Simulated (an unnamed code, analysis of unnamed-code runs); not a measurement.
## AlP (F-43m):Fe_Al, thermodynamic levels from a 64-atom cell

Aim: at which Fermi levels does Fe_Al in AlP (F-43m) change its charge? The model is a cell of 64 host atoms with 1 Al taken out and 1 Fe put in.

Calculated with the unnamed code; place-levels on PBE+U runs: charge-transition levels and formation energies with image-charge correction and potential alignment at the atomic sites.

Most raw output is cut from this account.

In doubt: warnings of the run leave room for a lower electronic state (in some of the runs), so energies may not be the lowest and differences between runs may mislead.

## 1. Starting point

The cell holds 64 atoms: 31 Al, 32 P and 1 Fe. Its edges and angles: a = 11.014 Å, b = 11.014 Å, c = 11.014 Å, α = 90.0°, β = 90.0°, γ = 90.0°. It derives from AlP (space group F-43m). Nearest the centre at fractional (0.500, 0.500, 0.500): Fe57 at 0.00 Å, P8 at 2.38 Å, P46 at 2.38 Å, P31 at 2.38 Å, P53 at 2.38 Å, Al58 at 3.89 Å, Al60 at 3.89 Å, Al59 at 3.89 Å.

Known beforehand: the electronic dielectric constant, 8.12, and the static one, 10.38, computed on the host (DFPT, PBE).

The cell's shortest repeat is 11.0 Å.

## 2. The runs of each charge state

Levels follow from differences of total energies between charge states, each relaxed by itself.

Random displacements of about 0.05 Å break the site symmetry at the start, so that the relaxation can reach a distorted minimum if there is one. Forces are taken at the zone centre alone. The cell holds 1 electron more than the neutral one, with a uniform background that keeps it neutral on the whole. The moment is locked at 4 μB to get this spin state; other moments, where tried, are runs of their own.

The sampling was tested on the host first: at the k-points planned (1x1x1 Gamma-centred) its energy lies 0.050 eV an atom from the dense-mesh value, so the final energies take a denser sampling.

One state's input; the others differ in charge, spin, start and seed, and in occupations where the table says so.

File qm1_M4.relax_smeared/input.yaml:

```yaml
crystal:
  lattice:
    - [11.01445075, 0.0, 0.0]
    - [0.0, 0.0, -11.01445075]
    - [0.0, 11.01445075, 0.0]
  atoms:
    - { symbol: Al, position: [0.0, 0.0, 0.0] }
    - { symbol: Al, position: [0.0, 0.25, 0.25] }
[... 5 atom lines left out ...]
    - { symbol: P, position: [0.375, 0.375, 0.375] }
[... 3 atom lines left out ...]
    - { symbol: Al, position: [0.25, 0.25, 0.5] }
[... 6 atom lines left out ...]
    - { symbol: Al, position: [0.25, 0.5, 0.25] }
[... 7 atom lines left out ...]
    - { symbol: Al, position: [0.25, 0.5, 0.75] }
    - { symbol: Al, position: [0.25, 0.75, 0.5] }
[... 2 atom lines left out ...]
    - { symbol: P, position: [0.375, 0.625, 0.625] }
[... 2 atom lines left out ...]
    - { symbol: Al, position: [0.5, 0.25, 0.25] }
[... 3 atom lines left out ...]
    - { symbol: P, position: [0.625, 0.375, 0.125] }
[... 1 atom line left out ...]
    - { symbol: P, position: [0.875, 0.375, 0.375] }
[... 1 atom line left out ...]
    - { symbol: Al, position: [0.5, 0.25, 0.75] }
[... 1 atom line left out ...]
    - { symbol: Al, position: [0.75, 0.25, 0.5] }
[... 1 atom line left out ...]
    - { symbol: P, position: [0.625, 0.375, 0.625] }
[... 3 atom lines left out ...]
    - { symbol: Al, position: [0.5, 0.75, 0.25] }
    - { symbol: Al, position: [0.75, 0.5, 0.25] }
[... 1 atom line left out ...]
    - { symbol: P, position: [0.625, 0.625, 0.375] }
[... 3 atom lines left out ...]
    - { symbol: Fe, position: [0.5, 0.5, 0.5], spin: 4.0 }
    - { symbol: Al, position: [0.5, 0.75, 0.75] }
    - { symbol: Al, position: [0.75, 0.5, 0.75] }
    - { symbol: Al, position: [0.75, 0.75, 0.5] }
[... 2 atom lines left out ...]
    - { symbol: P, position: [0.875, 0.625, 0.625] }
    - { symbol: P, position: [0.875, 0.875, 0.875] }
  host:
    repeats: [2, 2, 2]
    atoms:
      - { symbol: Al, position: [0.0, 0.0, 0.0] }
      - { symbol: Al, position: [0.0, 0.5, 0.5] }
      # ... 6 more atoms of the perfect host
total_charge: -1
basis:
  ecutwfc: 420
  xc_grid: 2
hamiltonian:
  xc: pbe
  hubbard: { sites: [{ species: Fe, l: d, u_eff: 4.0 }] }
kpoints:
  mp_grid: { grid: [1, 1, 1] }
magnetization:
  spin_polarized: true
  initial_magnetization: 4
  spin_locking: { lock_magnetization: hard }
scf:
  occupations: { method: fermi_dirac, width: 0.01 }
  max_iter: 60
output:
  forces: true
  charged_corrections:
    epsilon: 8.12
    static_epsilon: 10.38
    defect_position: [0.5, 0.5, 0.5]
relax:
  f_tol: 0.01
  max_steps: 80
  random_displacement: { amplitude: 0.05, seed: 4411 }
checkpoint:
  write: "../qm1_M4.relax_smeared.run"
  compress: false
  write_wavefunctions: true
  write_every: 100000
```

Command:

```sh
> dft run input.yaml --threads 4 --pin off --max-ram 7536MiB --backend cpu --events-out ev --progress --plain --runs-dir out
```

The relaxed structure is kept and the sampling changed to a 2×2×2 shifted mesh.

The run of this state that the levels use, under PBE+U (4 eV):

File qm1_M4.point/input.yaml:

```yaml
crystal:
  checkpoint: "../qm1_M4.relax_smeared.run"
  host: checkpoint
total_charge: -1
basis:
  ecutwfc: 420
  xc_grid: 2
hamiltonian:
  xc: pbe
  hubbard: { sites: [{ species: Fe, l: d, u_eff: 4.0 }] }
kpoints:
  mp_grid: { grid: [2, 2, 2], shift: [0.5, 0.5, 0.5] }
magnetization:
  spin_polarized: true
  initial_magnetization: 4
  spin_locking: { lock_magnetization: hard }
scf:
  occupations: { method: fermi_dirac, width: 0.01 }
  max_iter: 60
output:
  forces: true
  eigenvalues: true
  charged_corrections:
    epsilon: 8.12
    static_epsilon: 10.38
    defect_position: [0.5, 0.5, 0.5]
  eigenstates: { localisation: true }
  populations: true
  efg: {}
  band_densities: [{ bands: [v1, v1] }, { bands: [c1, c1] }]
  write_density: true
  write_potential: true
  volumetric_format: npy
  elf: true
checkpoint:
  read: "../qm1_M4.relax_smeared.run"
  write: "../qm1_M4.point.run"
  compress: false
  write_wavefunctions: false
  write_every: 100000
```

Relaxations under PBE+U (4 eV) (U: Fe d 4.0 eV) at the zone centre alone; times on 4 threads of Arm Neoverse V1, shared host:

```
charge  moment (μB)  occupations    outcome  steps  largest displacement against the far atoms (Å)     time
     0            5  fermi-dirac  converged      5                                            0.01    2 min
    −1            4  fermi-dirac  converged      6                                            0.03  2.8 min
     0            3  fermi-dirac  converged      7                                            0.05  5.1 min
```

Single points under PBE+U (4 eV) (U: Fe d 4.0 eV) at a 2×2×2 shifted mesh; times on 4 threads of Arm Neoverse V1, shared host:

```
charge  moment (μB)  occupations    outcome     time
     0            5  fermi-dirac  converged  3.9 min
    −1            4  fermi-dirac  converged  3.2 min
     0            3  fermi-dirac  converged  3.7 min
```

Distances (Å) from Fe57 to the nearest atoms after relaxation with PBE+U (4 eV):

```
charge  moment (μB)      1.      2.      3.      4.       5.       6.
    −1            4  P 2.42  P 2.42  P 2.42  P 2.42  Al 3.87  Al 3.87
     0            5  P 2.39  P 2.39  P 2.39  P 2.39  Al 3.89  Al 3.89
     0            3  P 2.41  P 2.41  P 2.41  P 2.41  Al 3.86  Al 3.87
```

## 3. place-levels, PBE+U

A charged cell interacts with its images and the background, and its potential has another zero than the host's. place-levels removes the first by a point-charge model, screened by the static dielectric constant since the ions have relaxed around the charge, and the second by comparing potentials at atoms far from the defect.

The host is a run of the defect-free crystal in the same cutoffs, grids and k-points, so that basis and sampling errors cancel in part in the differences. Its band edges come from a run of the primitive cell that searches the zone for them.

File levels.point.yaml:

```yaml
host:
  run: host.point.run
  levels_from: { run: edges.point.run }
states: [q0_M5.point.run, qm1_M4.point.run, q0_M3.point.run]
geometry_from:
  q0_M5.point.run: q0_M5.relax_smeared.run
  qm1_M4.point.run: qm1_M4.relax_smeared.run
  q0_M3.point.run: q0_M3.relax_smeared.run
epsilon: 8.12
static_epsilon: 10.38
vertical:
  - { from: qm1_M4.point.run, to: qm1_M4.point_neutral.run }
```

Command:

```sh
> dft place-levels levels.point.yaml -- --threads 4 --pin off --max-ram 7536MiB
```

Wall time 0.35 s (4 threads of Arm Neoverse V1, shared host).

Levels between the charges placed, in eV above the valence top:

```
       gap (eV)  (0/−1)
PBE+U      1.63    0.45
```

Corrections by state:

```
charge  moment (μB)  image terms and alignment (eV)  band filling (eV)  ε used  over the lowest of its charge, as the program ranks them, band filling apart (eV)
     0          5.0                           0.000                  -       -                                                                              0.000
    −1          4.0                           0.101                  -   10.38                                                                              0.000
     0          3.0                           0.000                  -       -                                                                              0.149
```

The charged structures listed were also run neutral, and place-levels reads from each pair, by the potential or the spins, how wide the charge is by which they differ; that can be the carrier of either run.

```
charge  rms radius (Å)  spread where it is widest against the cell (Å)  wide from (Å)  reading
    −1             3.1                                            1.83           1.91   narrow
```

The neutral runs of these pairs need not share the spin of the lowest neutral state, and very wide values only mean spread over the cell.

## 4. The same at the relaxations' own k-points

The relaxations' own energies give the levels at their sampling, for comparison.

File levels.relax_mesh.yaml:

```yaml
host:
  run: host.relax.run
  levels_from: { run: edges.relax.run }
states: [q0_M5.relax_smeared.run, qm1_M4.relax_smeared.run, q0_M3.relax_smeared.run]
```

Command:

```sh
> dft place-levels levels.relax_mesh.yaml -- --threads 4 --pin off --max-ram 7536MiB
```

It took 0.17 s on 4 threads.

Levels between neighbouring charges, in eV above the valence top:

```
                       gap (eV)  (0/−1)
the zone centre alone      1.63    0.60
 a 2×2×2 shifted mesh      1.63    0.45
```

Going from the zone centre alone to a 2×2×2 shifted mesh moves the levels that carry no band-filling term by up to 0.16 eV.

## 5. Another choice

A choice is tested by changing it alone.

levels.try0.yaml is levels.point.yaml with these lines changed:

```diff
-epsilon: 8.12
-static_epsilon: 10.38
+epsilon: 10.8
+static_epsilon: 13.81
```

Command:

```sh
> dft place-levels levels.try0.yaml -- --threads 4 --pin off --max-ram 7536MiB
```

Run time: 0.39 s. Hardware: 4 threads of Arm Neoverse V1, shared host.

The change: dielectric constants a third too high.

Levels in eV above the valence top; the changed ones are not the defect's:

```
           gap (eV)  (0/−1)
  changed      1.63    0.42
as set up      1.63    0.45
```

The largest shift is 0.03 eV.

## 6. Results

| Property | Result |
| --- | --- |
| gap of the host | 1.63 eV (PBE+U) |
| level (0/minus 1) | 0.45 eV above the valence top |
| lowest of the charges placed, just above the valence top (0.02 eV) | 0 |
| lowest of the charges placed, just below the conduction bottom (0.02 eV) | −1 |

**Reading.** Of the charges placed (−1 and 0), the lowest changes at 0.45 eV (0/−1) above the valence top, in a gap of 1.63 eV. Charges above 0 and below −1 were not placed, so these runs say nothing of levels that involve them. States placed: 0 at 5 μB and 3 μB; −1 at 4 μB. Other spin states or structures, where not listed, weren't placed. Going from the zone centre alone to a 2×2×2 shifted mesh moves the levels that carry no band-filling term by up to 0.16 eV. What this leaves open: the impurity's levels and spin depend on the U chosen (Fe d 4.0 eV).

[Logs are printed without paths, hosts, clocks, repeated set-up lines and the standing remarks that a program may print on its own settings, such as how far it seeks lower states.]

[Hosts, paths, dates, database ids (printed as entryN), source tags and the programs' standing remarks are cut or masked in the printed files.]

[Where a table of states has a column of steps, it counts the stored structures, which are thinned; the runs took as many ionic steps or more.]

[A defect's name tells the site on which it was built; relaxed atoms can leave that site.]

[For some hosts the program warned that the k-mesh of the response run may be too coarse for force constants and the static dielectric constant; such warnings are not shown here.]
